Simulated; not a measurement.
# SiC (P6_3mc): V_C (site 1), q = −1, part 2 of 2

One charge state (−1) of a vacancy in SiC (P6_3mc), run in a cell of 108 host atoms with 1 C taken out.

Plane-wave PAW DFT, r2SCAN; relaxation and single points of a defect supercell at fixed charge in a uniform background.

So far. Step 2 (Relaxation, r2SCAN): Among the atoms that came to bonding distance: Si51–Si88 2.55 Å (from 2.99); Si53–Si88 2.49 Å (from 2.99).

### Step 3. Single point

Level of this step: plane-wave PAW DFT, r2SCAN; single point of a charged defect supercell on the structure relaxed with r2SCAN; PAW set soft_1.

Defect states can disperse in a cell of this size, so the energy is taken again at a 2×2×2 shifted mesh, on the relaxed structure. This run also reports how far each state near the gap is spread, and the spin density at the nuclei.

The sampling is now a 2×2×2 shifted mesh.

File qm1_M1.point/input.yaml:

```yaml
crystal:
  checkpoint: "../qm1_M1.relax.run"
  host: checkpoint
total_charge: -1
basis:
  ecutwfc: 500
  xc_grid: 2
hamiltonian:
  xc: r2scan
  pseudopotentials: { kind: paw, paw: { folder: soft_1 } }
kpoints:
  mp_grid: { grid: [2, 2, 2], shift: [0.5, 0.5, 0.5] }
magnetization:
  spin_polarized: true
  initial_magnetization: 1
  spin_locking: { lock_magnetization: hard }
scf:
  occupations: { method: fermi_dirac, width: 0.01 }
  max_iter: 100
output:
  forces: true
  eigenvalues: true
  charged_corrections:
    epsilon: [7.09, 7.09, 7.35]
    static_epsilon: [10.43, 10.43, 10.95]
    defect_position: [0.555556, 0.444444, 0.541528]
  eigenstates: { localisation: true }
  populations: true
  efg: {}
checkpoint:
  read: "../qm1_M1.relax.run"
  write: "../qm1_M1.point.run"
  compress: false
  write_wavefunctions: false
  write_every: 100000
```

On the command line:

```
> dft run input.yaml --threads 8 --pin off --max-ram 15073MiB --backend cpu --events-out ev --progress --plain --runs-dir out
```

Numbers of over 12 decimals in the logs are rounded to 6 here.

The program printed:

```text
[...]
crystal.checkpoint: the structure is that of <dir>, a `relax` run, at its step 11: its result, under r2scan at a charge of -1 e; 107 atoms read, 0 with a starting moment; crystal.structure_sha256 for this input is
[...]
Crystal: 107 atoms, lattice volume = 1018.630 Å³
Basis set: ecut = 500 eV, 25889 PW (Γ), exchange–correlation on 144×144×216 points (8 copies of the dense FFT grid, shifted against one another)
Bands: 322, of which v1, the nominal top of the filled ones, is band 215 counted from 1 (214 counted from 0)
Symmetry: 1 space group operations
[...]
k-points: 4 of 8 (time reversal used)
[...]
Stability of the state it starts from, as read at its close in the collinear treatment: not read, because the mixer in use, unlike msr1, does not test its closes by its own steps (another_mixer); its run was given moments
Starting moments: Σ|m| = 1 μB on 107 of 107 sites; this step starts from the density that it was given
[...]
SCF iter  12: F=-47855.930562 eV  HF=-47855.930562 eV  |F-HF|=4.66e-10  |Δ(HF+E_count)|=   8.60e-9  Δρ=3.89e-7 (↑3.27e-7 ↓3.89e-7)  dr2=3.54e-9  dr2_τ=1.86e-11  dr2_m=3.00e-10  M=1.000 μB ∫|m|=1.187 μB  ethr=3.83e-12  ⟨swp⟩=4.0  Hψ=5628  notcnv=0
SCF 1 converged in 12 iterations: F = -47855.930562 eV  dr2 = 3.54e-9
[...]
this state was not tested for a lower state beside it, because the mixer in use, unlike msr1, does not test its closes by its own steps (another_mixer; see scf.mixing.algorithm and scf.lower_state_search)
SCF converged after 12 iterations
Magnetization: 1.0000 μB (215.0000 up, 214.0000 down)
Absolute magnetization: 1.1917 μB (∫|ρ↑−ρ↓|, with the PAW one-centre terms)
[...]
Per-site moments (μB) at R_I (Å): [(4.944953471814547e-5, 0.753133), (0.000133031, 0.746389), (9.137281225051195e-5, 0.750683), [... 104 left out ...]
Free energy (F): -47855.930562 eV
[...]
Internal energy: -47855.930562 eV  (E = F + TS)
E sigma→0 (E₀):  -47855.930562 eV
Fermi energy:    12.578858 (↑ 12.680036, ↓ 12.572797) eV
[...]
--- Forces (eV/Å), atoms counted from 1 ---
  atom   1  Si     0.06284559    -0.02558993     0.06670195
  atom   2  Si    -0.05359454     0.09034123    -0.00177847
  [... 20 atoms left out ...]
  atom  23  C     -0.00874691    -0.01115444     0.00928065
  [... 21 atoms left out ...]
  atom  45  C     -0.10130945    -0.04731974    -0.00065244
  [... 1 atom left out ...]
  atom  47  C     -0.15145185    -0.06372936    -0.03415398
  [... 3 atoms left out ...]
  atom  51  Si     0.27985692    -0.10844891     0.12164911
  [... 1 atom left out ...]
  atom  53  Si    -0.02478026     0.13385041    -0.39892524
  [... 3 atoms left out ...]
  atom  57  C     -0.10541958     0.05731032    -0.01696711
  [... 30 atoms left out ...]
  atom  88  Si     0.05457327    -0.13038576     0.11512921
  [... 2 atoms left out ...]
  atom  91  C      0.13931968    -0.03408315    -0.07083619
  [... 2 atoms left out ...]
  atom  94  C     -0.00202636     0.18459299    -0.06307662
  [... 5 atoms left out ...]
  atom 100  Si    -0.26043216     0.10555770    -0.17784276
  [... 7 atoms left out ...]
  max |Σ_I F_I| component: 1.73e-3 eV/Å
--- PAW observables at the nuclei: V_zz in 10²¹ V/m², potentials from the cell's mean, atoms counted from 1 ---
  [... 44 lines on atoms farther from the defect left out ...]
  atom  23  C  V_zz =    +1.363586   η = 0.0688   by run symmetry: allowed
            electrostatic potential = -420.047158 V   contact ρ = 865.611114 e/Å³   contact ρ_s (e/Å³): all electrons +0.014414, valence +0.014182
  [... 42 lines on atoms farther from the defect left out ...]
  atom  45  C  V_zz =    +0.504140   η = 0.7893   by run symmetry: allowed
[...]
atom  47  C  V_zz =    +0.842117   η = 0.5773   by run symmetry: allowed
[...]
atom  51  Si V_zz =    +1.499446   η = 0.7282   by run symmetry: allowed
[...]
atom  53  Si V_zz =    +3.143444   η = 0.7228   by run symmetry: allowed
[...]
atom  57  C  V_zz =    +0.973538   η = 0.1191   by run symmetry: allowed
[...]
atom  88  Si V_zz =    +3.115986   η = 0.1697   by run symmetry: allowed
[...]
atom  91  C  V_zz =    +0.967301   η = 0.3356   by run symmetry: allowed
[...]
atom  94  C  V_zz =    +1.330575   η = 0.3859   by run symmetry: allowed
[...]
atom 100  Si V_zz =    +1.110269   η = 0.7526   by run symmetry: allowed
[...]
F Makov-Payne    = n/a  (the rows are of the electrons' constant alone; dft place-levels tells what screens the charge)
[...]
--- Band table (eV; the first three rows and the last of 8) ---
[...]
[... further k-points left out ...]
--- Löwdin populations: 107 sites ---
  site symbol       q [e]    m [muB]
     0     Si      2.8787     0.0000
     1     Si      2.8755     0.0004
  [... 20 atoms left out ...]
    22      C      4.9821     0.0002
  [... 21 atoms left out ...]
    44      C      5.0065     0.0540
  [... 1 atom left out ...]
    46      C      5.0089     0.0648
  [... 3 atoms left out ...]
    50     Si      3.2891     0.1512
  [... 1 atom left out ...]
    52     Si      3.3279     0.0423
  [... 3 atoms left out ...]
    56      C      4.9912    -0.0040
  [... 30 atoms left out ...]
    87     Si      3.2735     0.0891
  [... 2 atoms left out ...]
    90      C      5.0200     0.0299
  [... 2 atoms left out ...]
    93      C      5.0043     0.0080
  [... 5 atoms left out ...]
    99     Si      3.2797     0.3059
  [... 7 atoms left out ...]
  spilling = 0.010876 (of n_electrons = 429.000000)
```

Elapsed: 4 min, on 8 threads of Arm Neoverse V2, shared host; peak memory 14 GiB.

Under r2SCAN at a 2×2×2 shifted mesh the largest force component on this structure is 0.40 eV/Å, so it isn't at rest in these settings.

States next to the filling edge at the first k-point, on the run's own zero (eigenstates.tsv). The participation number counts the atoms that a state is spread over, of 107; bands count from 0.

| spin | band | energy (eV) | occupation | participation | largest share on | share |
| --- | --- | --- | --- | --- | --- | --- |
| down | 208 | 9.874 | 1.00 | 63.6 | C103 | 0.04 |
| down | 209 | 9.951 | 1.00 | 71.8 | C55 | 0.03 |
| down | 210 | 10.008 | 1.00 | 74.5 | C94 | 0.03 |
| down | 211 | 10.085 | 1.00 | 68.3 | C80 | 0.03 |
| down | 212 | 10.207 | 1.00 | 79.4 | C32 | 0.02 |
| down | 213 | 11.893 | 1.00 | 12.5 | Si53 | 0.19 |
| down | 214 | 12.863 | 0.00 | 15.4 | Si51 | 0.15 |
| down | 215 | 13.200 | 0.00 | 41.3 | Si88 | 0.08 |
| down | 216 | 13.426 | 0.00 | 86.6 | Si51 | 0.02 |
| down | 217 | 13.520 | 0.00 | 73.0 | Si88 | 0.04 |
| down | 218 | 13.828 | 0.00 | 61.6 | Si51 | 0.05 |
| up | 209 | 9.932 | 1.00 | 71.3 | C55 | 0.03 |
| up | 210 | 9.996 | 1.00 | 74.0 | C94 | 0.03 |
| up | 211 | 10.075 | 1.00 | 68.3 | C80 | 0.03 |
| up | 212 | 10.194 | 1.00 | 78.8 | C32 | 0.02 |
| up | 213 | 11.674 | 1.00 | 11.4 | Si100 | 0.18 |
| up | 214 | 12.065 | 1.00 | 13.4 | Si51 | 0.19 |
| up | 215 | 13.067 | 0.00 | 23.6 | Si88 | 0.12 |
| up | 216 | 13.393 | 0.00 | 82.6 | Si63 | 0.02 |
| up | 217 | 13.468 | 0.00 | 80.7 | Si88 | 0.03 |
| up | 218 | 13.755 | 0.00 | 69.9 | Si51 | 0.04 |
| up | 219 | 13.834 | 0.00 | 81.1 | Si51 | 0.03 |

Under r2SCAN at the first k-point of a 2×2×2 shifted mesh, the highest filled state is spin up, spread over 13 of 107 atoms, and the lowest empty one, 0.80 eV above it, is spin down, spread over 15 of 107 atoms.

Valence electrons by atom (Löwdin), nearest atoms first, with the excess over far atoms of the same element, which can also hold differences between inequivalent host sites (the log counts sites from 0):

| atom | distance from the centre (Å) | electrons | excess |
| --- | --- | --- | --- |
| Si88 | 1.43 | 3.274 | 0.383 |
| Si51 | 1.73 | 3.289 | 0.398 |
| Si100 | 1.76 | 3.280 | 0.389 |
| Si53 | 1.78 | 3.328 | 0.437 |
| C94 | 2.90 | 5.004 | -0.032 |
| C91 | 2.90 | 5.020 | -0.016 |
| C57 | 2.91 | 4.991 | -0.045 |
| C23 | 2.92 | 4.982 | -0.054 |

The largest moments in the atoms' spheres: Si100 0.07, C45 0.04, C47 0.04, Si51 0.03, C103 0.03, C106 0.02 μB.

Isotropic hyperfine couplings from the contact spin densities (Fermi contact term with core polarisation, no dipolar part), the largest:

| atom | isotope | distance from the centre (Å) | contact spin density (e/Å³) | A (MHz) |
| --- | --- | --- | --- | --- |
| Si100 | 29Si | 1.76 | 2.66 | -350.0 |
| Si51 | 29Si | 1.73 | 1.25 | -164.0 |
| C47 | 13C | 2.94 | 0.300 | 50.0 |
| C45 | 13C | 2.97 | 0.268 | 44.7 |
| C103 | 13C | 2.99 | 0.232 | 38.6 |
| C91 | 13C | 2.90 | 0.125 | 20.9 |
| Si53 | 29Si | 1.78 | 0.150 | -19.8 |
| Si76 | 29Si | 4.56 | 0.146 | -19.2 |
| Si37 | 29Si | 4.58 | 0.137 | -18.1 |
| Si50 | 29Si | 3.06 | 0.114 | -15.1 |

From the caveats of place-levels on the r2SCAN run of this state at a 2×2×2 shifted mesh, each cut to its opening words:

- charge −1 (1 μB): it parts from the run at its places by a charge that spreads by about 1.7 Å along one vector (1.3 Å or more is wide), by its potential at epsilon [7.09, 7.09, [...]
- charge −1 (1 μB): its sublattices stand up to 0.0268 Å off the host's, which by the two runs' forces adds about +0.02 eV to its energy against the host's, and moves the band [...]
- charge −1 (1 μB): flagged: stability check not made

### Step 4. Outcome

* charge: −1
* total moment: 1.00 μB, locked in the input
* energy gained in the first finished relaxation of this state as set up: 4.71 eV, from the randomly displaced start
* largest displacement from the ideal sites: 0.41 Å
* atoms nearest to the centre: Si 1.43, Si 1.73, Si 1.76, Si 1.78, C 2.90, C 2.90, C 2.91, C 2.92, C 2.94 Å
* highest filled state at the first k-point: spin up, spread over 13 of 107 atoms
* lowest empty state at the first k-point: 0.80 eV above it, spin down, spread over 15 of 107 atoms

What this shows: At charge −1 the cell relaxes by 4.71 eV from its start (a figure that depends in part on that start) in its first finished relaxation; after the last one (r2SCAN) atoms stand up to 0.41 Å from the ideal sites; at the first k-point the highest filled state is spread over 13 of 107 atoms and the lowest empty one lies 0.80 eV above it. place-levels (r2SCAN) holds charge −1 at 1 μB, and puts (0/−1) at 2.40 eV and (−1/−2) at 2.55 eV (with band filling) above the valence top, with a gap of 2.36 eV. The energy fell by 4.705 eV from the randomly displaced start; against the sites as typed, Si88 ends farthest off, by 0.41 Å, once the mean shift is taken out. Against a neutral run at the same places, place-levels reads the difference in charge as wide (1.69 Å where it is widest against the cell, wide from 1.34 Å); the carrier so read can be that of either run. What this leaves open: the images are only 9.0 Å apart; r2SCAN makes the gap too small and tends to spread out bound carriers; force components of up to 0.40 eV/Å remain in a run at the final settings.

[Logs are printed without paths, hosts, clocks, repeated set-up lines and the standing remarks that a program may print on its own settings, such as how far it seeks lower states.]

[Hosts, paths, dates, database ids (printed as entryN), source tags and the programs' standing remarks are cut or masked in the printed files.]

[A defect's name tells the site on which it was built; relaxed atoms can leave that site.]

[For some hosts the program warned that the k-mesh of the response run may be too coarse for force constants and the static dielectric constant; such warnings are not shown here.]
